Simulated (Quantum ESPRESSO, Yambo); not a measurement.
# Excitons of InP (F-43m): kernels and approximations, part 4 of 4

Wanted: excitons and ε₂ of InP (F-43m), with cost.

Quantum ESPRESSO 7.5 and Yambo 5.3.0; PBE and many-body steps on it, plane waves. Known limits of the many-body steps: not at the basis limit; mesh may overstate the screening; no spin-orbit coupling; coarse k mesh; bindings not settled in the k mesh.

So far. Step 10 (Finite momentum (q 3)): The lowest state lies at 2.136 eV. Step 13 (Empty states on the mesh, 6×6×6 mesh, 66 bands): On this mesh the gap is 0.708 eV.

The database entry behind the starting cell differs from later determinations by our own check (0.1 to 0.3 % short, probably kX units), so it need not match the best structure at ambient conditions.

## 15. k mesh (6×6×6)

This step: Bethe-Salpeter equation on PBE with a scissors shift, plane waves, norm-conserving pseudopotentials.

The input, bse12.in:

```
optics
bss
bse
em1s
dipoles
rim_cut
RandQpts= 1000000
RandGvec= 1 RL
Chimod= "HARTREE"
BSKmod= "SEX"
BSEmod= "resonant"
BSSmod= "d"
BSENGexx= 30 Ry
BSENGBlk= 4 Ry
% BSEQptR
 1 | 1 |
%
% BSEBands
 11 | 18 |
%
% BEnRange
 0 | 4 | eV
%
% BDmRange
 0.1 | 0.1 | eV
%
BEnSteps= 81
% BLongDir
 1 | 0 | 0 |
%
% BndsRnXs
 1 | 66 |
%
NGsBlkXs= 4 Ry
% LongDrXs
 1 | 1 | 1 |
%
% KfnQP_E
 0.699 | 1.0 | 1.0 |
%
WRbsWF
```

Command:

```bash
> OMP_NUM_THREADS=1 mpirun -n 8 yambo -F bse12.in -J bse12 -C bse12 > bse12.log
```

The log of the run:

```text
 Yambo, version 5.3.0

 [02] CORE Variables Setup
 =========================

  [... cell, symmetries and grids as in the set-up ...]

  [02.05] Energies & Occupations
  ==============================

  [X] === General ===
  [X] Electronic Temperature                        :  0.000000  0.000000 [eV K]
  [X] Bosonic    Temperature                        :  0.000000  0.000000 [eV K]
  [X] Finite Temperature mode                       : no
  [X] El. density                                   :  0.51656E+24 [cm-3]
[...]
==========================================================

   [BSE] Exchange components :   965
   [BSE] Correlation components :   65  283

    [08.01.05.01] Screened interaction header I/O
    =============================================

    [08.01.05.02] Main kernel loop
    ==============================

    [08.01.05.03] Wave-Function Phases
    ==================================

    [BSE] WF phases found       :  66.76432 [o/o]

   [08.01.06] BSE solver(s) @q1
   ============================

   [SLK-Digonalization]  Pools        :  2
   [SLK-Digonalization]  BLACS grid   :  2  2

   [08.01.07] Diago Solver @q1
   ===========================

 [11] Game Over & Game summary
```

Numbers from this step:

* transitions in the window: 3240
* direct gap of the transition levels: 1.407 eV
* lowest state: 1.328 eV
* first strong exciton (over a fiftieth of the strongest listed): 1.328 eV
* binding of the lowest state below the direct gap: 0.07922 eV
* Coulomb term of one mesh cell: 0.09593 eV

The binding is 0.83 times the screened Coulomb term of one mesh cell (0.10 eV), so it is not shown settled.

The lowest state lies at 1.328 eV, 0.079 eV under the direct gap.

The window of bands is narrower than in the first exciton run, so this row is not like for like with it.

The program warns that the window of bands cuts a degenerate level, which breaks the symmetry of states and spectrum.

## 16. The runs together

```
                                   run   mesh  transitions  broadening (eV)  direct gap (eV)  lowest state (eV)  binding (eV)  mesh cell's term (eV)  tallest peak (eV)  height
                              excitons  4×4×4         1344              0.1            1.407              1.360         0.047                  0.067               1.35     118
                      levels from G0W0  4×4×4          960              0.1            1.407              1.361         0.046                  0.067               1.35     117
            triplet (no exchange term)  4×4×4          960              0.1            1.407              1.333         0.074                  0.067                  -       -
                   beyond Tamm-Dancoff  4×4×4          960              0.1            1.407              1.358         0.049                  0.067               1.35     116
                 finite momentum (q 2)  4×4×4          960              0.1                -              1.916             -                      -               3.85    4.06
                 finite momentum (q 3)  4×4×4          960              0.1                -              2.136             -                      -                  -       -
RPA with local fields (no direct term)  4×4×4         1344              0.1            1.407                  -             -                      -               1.45    96.9
                        k mesh (6×6×6)  6×6×6         3240              0.1            1.407              1.328         0.079                  0.096               2.70    34.0
```

## 17. Results

| Item | Value |
| --- | --- |
| excitons | lowest state 1.360 eV (not settled in the k mesh) |
| levels from G0W0 | lowest state 1.361 eV (not settled in the k mesh) |
| triplet (no exchange term) | lowest state 1.333 eV (not settled in the k mesh) |
| beyond Tamm-Dancoff | lowest state 1.358 eV (not settled in the k mesh) |
| finite momentum (q 2) | lowest state 1.916 eV (not settled in the k mesh) |
| finite momentum (q 3) | lowest state 2.136 eV (not settled in the k mesh) |
| RPA with local fields (no direct term) | tallest peak 1.4 eV |
| k mesh (6×6×6) | lowest state 1.328 eV (not settled in the k mesh) |

On the 4×4×4 mesh the lowest exciton lies at 1.360 eV, 0.047 eV below the direct gap; one cell of the mesh carries a screened Coulomb term of 0.07 eV, so this binding is not shown settled. Levels from G0W0, against «excitons (4×4×4)»: the lowest state stays within 0.01 eV (keys changed: BSEBands, BEnRange, BEnSteps, KfnQP_E and the band window). Triplet (no exchange term), against «excitons (4×4×4)»: the lowest state moves by −0.026 eV (keys changed: BSEBands, BSENGexx, BEnRange, BEnSteps and the band window). Triplets are dark. Beyond Tamm-Dancoff, against «excitons (4×4×4)»: the lowest state stays within 0.01 eV (keys changed: BSEBands, BSEmod, BEnRange, BEnSteps and the band window). Finite momentum (q 2), against «excitons (4×4×4)»: the lowest state moves by +0.556 eV (keys changed: BSEBands, BSEQptR, BEnRange, BEnSteps and the band window). Finite momentum (q 3), against «excitons (4×4×4)»: the lowest state moves by +0.776 eV (keys changed: BSEBands, BSEQptR, BEnRange, BEnSteps and the band window). RPA with local fields (no direct term), against «excitons (4×4×4)»: the tallest peak goes from 1.35 eV to 1.45 eV (keys changed: BSKmod, BSSmod and BSHayTrs). k mesh (6×6×6), against «excitons (4×4×4)»: the lowest state moves by −0.032 eV (keys changed: BndsRnXs, NGsBlkXs, BSEBands, BSENGBlk, BEnRange, BEnSteps, the mesh and the band window). A rigid shift treats all transitions alike. In the G0W0 table the openings from the upper filled bands to the empty bands at the same k run from +0.48 to +0.96 eV (median +0.76), where the shift is +0.70 eV, so peaks stand off by such differences. Lines within a few meV of each other can be one level split by numerical noise, or distinct levels. Screening is static and electronic alone, and only transitions inside the band window count. The 4×4×4 mesh is coarse for this cell, which bears on the long-range parts of exchange and screening. The RPA ε∞ on this mesh reaches over 25; with a narrow direct gap a coarse mesh can overstate it, and the correction is then too small. The many-body steps are scalar-relativistic: spin-orbit coupling is not in them.

[Paths, hosts, dates, memory and timing lines, banners, echoed tables and standing remarks are left out of the program output.]

[Logs are printed without paths, hosts, clocks, repeated set-up lines and the standing remarks that a program may print on its own settings, such as how far it seeks lower states.]

[Runs of the session that timed out or met a known fault of the program may be left out.]

[Hosts, paths, dates, database ids (printed as entryN), source tags and the programs' standing remarks are cut or masked in the printed files.]
